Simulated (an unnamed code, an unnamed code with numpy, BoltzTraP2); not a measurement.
# How the level of theory moves the band edges of ZnO (zincite), part 2 of 2

Which level of theory is worth its cost for the band edges of ZnO (zincite)?

unnamed code; DFT LDA, scalar-relativistic, plane waves, PAW (the session's first sound run).

So far, gap on the ground-state mesh (eV): step 2 (run at the given cell, LDA) 0.735; step 7 (curvature at the band edges, BLYP) 0.955; step 8 (self-consistent run, r2SCAN) 1.23; step 9 (effective masses, r2SCAN) 1.23; step 10 (self-consistent run, PBE) 0.804.

## (11) Effective masses, PBE

The geometry of step 9 again, with the functional and the cutoff changed.

File input.yaml:

```yaml
crystal:
  lattice:
    - [3.2493078425, 0.0, 0.0]
    - [-1.6246539213, 2.8139831363, 0.0]
    - [0.0, 0.0, 5.205709]
  atoms:
    - { symbol: Zn, position: [0.3333333333, 0.6666666667, 0.4991668338] }
    - { symbol: Zn, position: [0.6666666667, 0.3333333333, -0.0008331662] }
    - { symbol: O, position: [0.6666666667, 0.3333333333, 0.3798431662] }
    - { symbol: O, position: [0.3333333333, 0.6666666667, 0.8798431662] }
kpoints:
  mp_grid: { grid: [9, 9, 6] }
hamiltonian:
  xc: pbe
scf:
  occupations: { method: gaussian, width: 0.01 }
  n_extra_bands: 10
output:
  eigenvalues: true
  eigenstates:
    kpoints:
      - [0.0, 0.0, 0.0]
      - [0.004137147, -0.002068574, 0.0]
      - [0.0, 0.003582875, 0.0]
      - [0.0, 0.0, 0.006628115]
      - [0.002925405, 0.001070772, 0.0]
      - [0.002925405, -0.003996177, 0.0]
      - [0.002925405, -0.001462702, 0.004686785]
      - [0.002925405, -0.001462702, -0.004686785]
      [... 98 more points cut here ...]
checkpoint:
  read: start.run
  write: ck
  compress: false
  write_wavefunctions: false
  write_every: 100000
```

Command:

```console
dft run input.yaml --threads 4 --pin off --max-ram 9216MiB --backend cpu --events-out ev --progress --plain --runs-dir out
```

The job ended after 3.5 s (4 threads of Arm Neoverse V2, shared host; peak memory 0.38 GiB; 13 s of CPU time).

Numbers from this step:

```
free energy                         : -7773.6673 eV
gap                                 : 0.8037 eV
gap on the ground-state mesh        : 0.8037 eV
direct gap on the ground-state mesh : 0.8037 eV
least direct gap at the extrema     : 0.8037 eV
```

Principal masses from central differences at 0.008 and 0.03 1/Å; none where several bands meet, where no mass tensor could be fitted or where the gap at the point is too small for a parabola. Band extrema:

```tsv
band	point	k1	k2	k3	valleys in the zone	degeneracy	E - E_VBM (eV)	direct gap there (eV)	m1 (m_e)	m2 (m_e)	m3 (m_e)	DOS mass of one valley (m_e)	conductivity mass (m_e)	non-parabolicity (1/eV)
conduction	Γ	0	0	0	1	1	0.8037	0.8037	0.145	0.145	0.147	0.146	0.146	-
valence	Γ	0	0	0	1	2	0	0.8037	-	-	-	-	-	-
```

The gap goes from 0.73 eV at the first level to 0.80 eV.

## (12) Self-consistent run, PBEsol

The same cell under PBEsol, so that only the level of theory changes.

This step: DFT PBEsol, scalar-relativistic, plane waves, PAW (unnamed code).

File input.yaml:

```yaml
crystal:
  lattice:
    - [3.2493078425, 0.0, 0.0]
    - [-1.6246539213, 2.8139831364, 0.0]
    - [0.0, 0.0, 5.205709]
  atoms:
    - { symbol: Zn, position: [0.3333333333, 0.6666666667, 0.4991668338] }
    - { symbol: Zn, position: [0.6666666667, 0.3333333333, -0.0008331662] }
    - { symbol: O, position: [0.6666666667, 0.3333333333, 0.3798431662] }
    - { symbol: O, position: [0.3333333333, 0.6666666667, 0.8798431662] }
kpoints:
  mp_grid: { grid: [9, 9, 6] }
hamiltonian:
  xc: pbesol
scf:
  occupations: { method: gaussian, width: 0.01 }
output:
  forces: true
  stress: true
  eigenvalues: true
  populations: true
```

It took 1.4 s on 4 threads; peak memory 0.39 GiB; 5 s of CPU time.

Numbers from this step:

```
free energy                         : -7684.2551 eV
pressure                            : -1.462 GPa
energy per atom                     : -1921.0638 eV
gap on the ground-state mesh        : 0.6993 eV
direct gap on the ground-state mesh : 0.6993 eV
```

Against step 10 (now PBEsol), the gap on the ground-state mesh goes from 0.804 to 0.699 eV.

## (13) Effective masses, PBEsol

Against step 11, at the same geometry, the functional changes.

input.yaml, as its differences from that of step 12:

```diff
@@ -3,3 +3,3 @@
     - [3.2493078425, 0.0, 0.0]
-    - [-1.6246539213, 2.8139831364, 0.0]
+    - [-1.6246539213, 2.8139831363, 0.0]
     - [0.0, 0.0, 5.205709]
@@ -16,6 +16,21 @@
   occupations: { method: gaussian, width: 0.01 }
+  n_extra_bands: 10
 output:
-  forces: true
-  stress: true
   eigenvalues: true
-  populations: true
+  eigenstates:
+    kpoints:
+      - [0.0, 0.0, 0.0]
+      - [0.004137147, -0.002068574, 0.0]
+      - [0.0, 0.003582875, 0.0]
+      - [0.0, 0.0, 0.006628115]
+      - [0.002925405, 0.001070772, 0.0]
+      - [0.002925405, -0.003996177, 0.0]
+      - [0.002925405, -0.001462702, 0.004686785]
+      - [0.002925405, -0.001462702, -0.004686785]
+      [... 98 more points cut here ...]
+checkpoint:
+  read: start.run
+  write: ck
+  compress: false
+  write_wavefunctions: false
+  write_every: 100000
```

Run time: 3.4 s. Hardware: 4 threads; peak memory 0.38 GiB; 13 s of CPU time.

This step gave:

```
free energy                     : -7684.2552 eV
gap                             : 0.6993 eV
least direct gap at the extrema : 0.6993 eV
```

Principal masses from central differences at 0.008 and 0.03 1/Å; none where several bands meet, where no mass tensor could be fitted or where the gap at the point is too small for a parabola. Band extrema:

```tsv
band	point	k1	k2	k3	valleys in the zone	degeneracy	E - E_VBM (eV)	direct gap there (eV)	m1 (m_e)	m2 (m_e)	m3 (m_e)	DOS mass of one valley (m_e)	conductivity mass (m_e)	non-parabolicity (1/eV)
conduction	Γ	0	0	0	1	1	0.6993	0.6993	0.13	0.13	0.134	0.131	0.131	-
valence	Γ	0	0	0	1	2	0	0.6993	-	-	-	-	-	-
```

The gap goes from 0.73 eV at the first level to 0.70 eV.

## (14) The levels side by side

This step: a comparison of the levels above (unnamed code with numpy post-processing).

Conductivity masses. Electrons: from the curvature at the edge. Holes: thermal values at 300 K, over all valleys and branches. CPU times add up the ground-state, band and mass runs of each level on shared hosts; where the first level's ground state is a relaxation, they do not compare like with like.

```tsv
level	gap (eV)	VBM	CBM	electron conductivity mass (mₑ)	hole conductivity mass (mₑ)	CPU (s)
LDA, PAW	0.735	Γ	Γ	0.136	1.97	71
PBE, spin-orbit coupling, PAW	0.784	Γ	Γ	0.145	2.13	268
BLYP, PAW	0.955	Γ	Γ	0.165	2	58
r2SCAN, PAW	1.233	Γ	Γ	0.186	1.97	82
PBE, PAW	0.804	Γ	Γ	0.146	1.99	60
PBEsol, PAW	0.699	Γ	Γ	0.131	1.97	58
```

## (15) Outcome

| Property | Result |
| --- | --- |
| LDA, PAW | gap 0.73 eV, Γ to Γ, electron conductivity mass 0.136 mₑ |
| PBE, spin-orbit coupling, PAW | gap 0.78 eV, Γ to Γ, electron conductivity mass 0.145 mₑ |
| BLYP, PAW | gap 0.95 eV, Γ to Γ, electron conductivity mass 0.165 mₑ |
| r2SCAN, PAW | gap 1.23 eV, Γ to Γ, electron conductivity mass 0.186 mₑ |
| PBE, PAW | gap 0.80 eV, Γ to Γ, electron conductivity mass 0.146 mₑ |
| PBEsol, PAW | gap 0.70 eV, Γ to Γ, electron conductivity mass 0.131 mₑ |

**Reading.** The electron mass follows the gap, from 0.13 to 0.19 mₑ, so it needs a level that gets the gap right. At the common cell the levels leave pressures from -7.1 to 9.4 GPa; each relaxed on its own would give another gap. Spin–orbit coupling changes the gap by -0.02 eV. Every level here is semilocal, and such functionals tend to give gaps that are too small, so their spread is no measure of the error. All levels share one cell, so the differences come from the level of theory, with the cutoffs and files that go with it.

Calculation against experiment:

| quantity | measured | LDA | PBE spin-orbit | BLYP | r2SCAN | PBE | PBEsol |
| --- | --- | --- | --- | --- | --- | --- | --- |
| band gap (direct gap) (eV) | 3.4 | 0.73 (-2.67 eV) | 0.78 (-2.62 eV) | 0.95 (-2.45 eV) | 1.23 (-2.17 eV) | 0.80 (-2.60 eV) | 0.70 (-2.70 eV) |

Cost of the run behind each value, in core time: LDA 13 s, PBE spin-orbit 84 s, BLYP 15 s, r2SCAN 25 s, PBE 14 s, PBEsol 14 s.

Measured values from arxiv:0805.4641 (2008).

**Verdict.** For the band gap, of the levels listed nearest comes r2SCAN (-2.17 eV, a clear miss) and farthest PBEsol (-2.70 eV, a clear miss). Local and semilocal functionals usually give gaps below the measured ones. Zero-point and thermal motion shift the measured gap.

[Launcher and loader lines and one remark on files are left out of these logs.]

[Logs are printed without paths, hosts, clocks, repeated set-up lines and the standing remarks that a program may print on its own settings, such as how far it seeks lower states.]

[Hosts, paths, dates, database ids (printed as entryN), source tags and the programs' standing remarks are cut or masked in the printed files.]
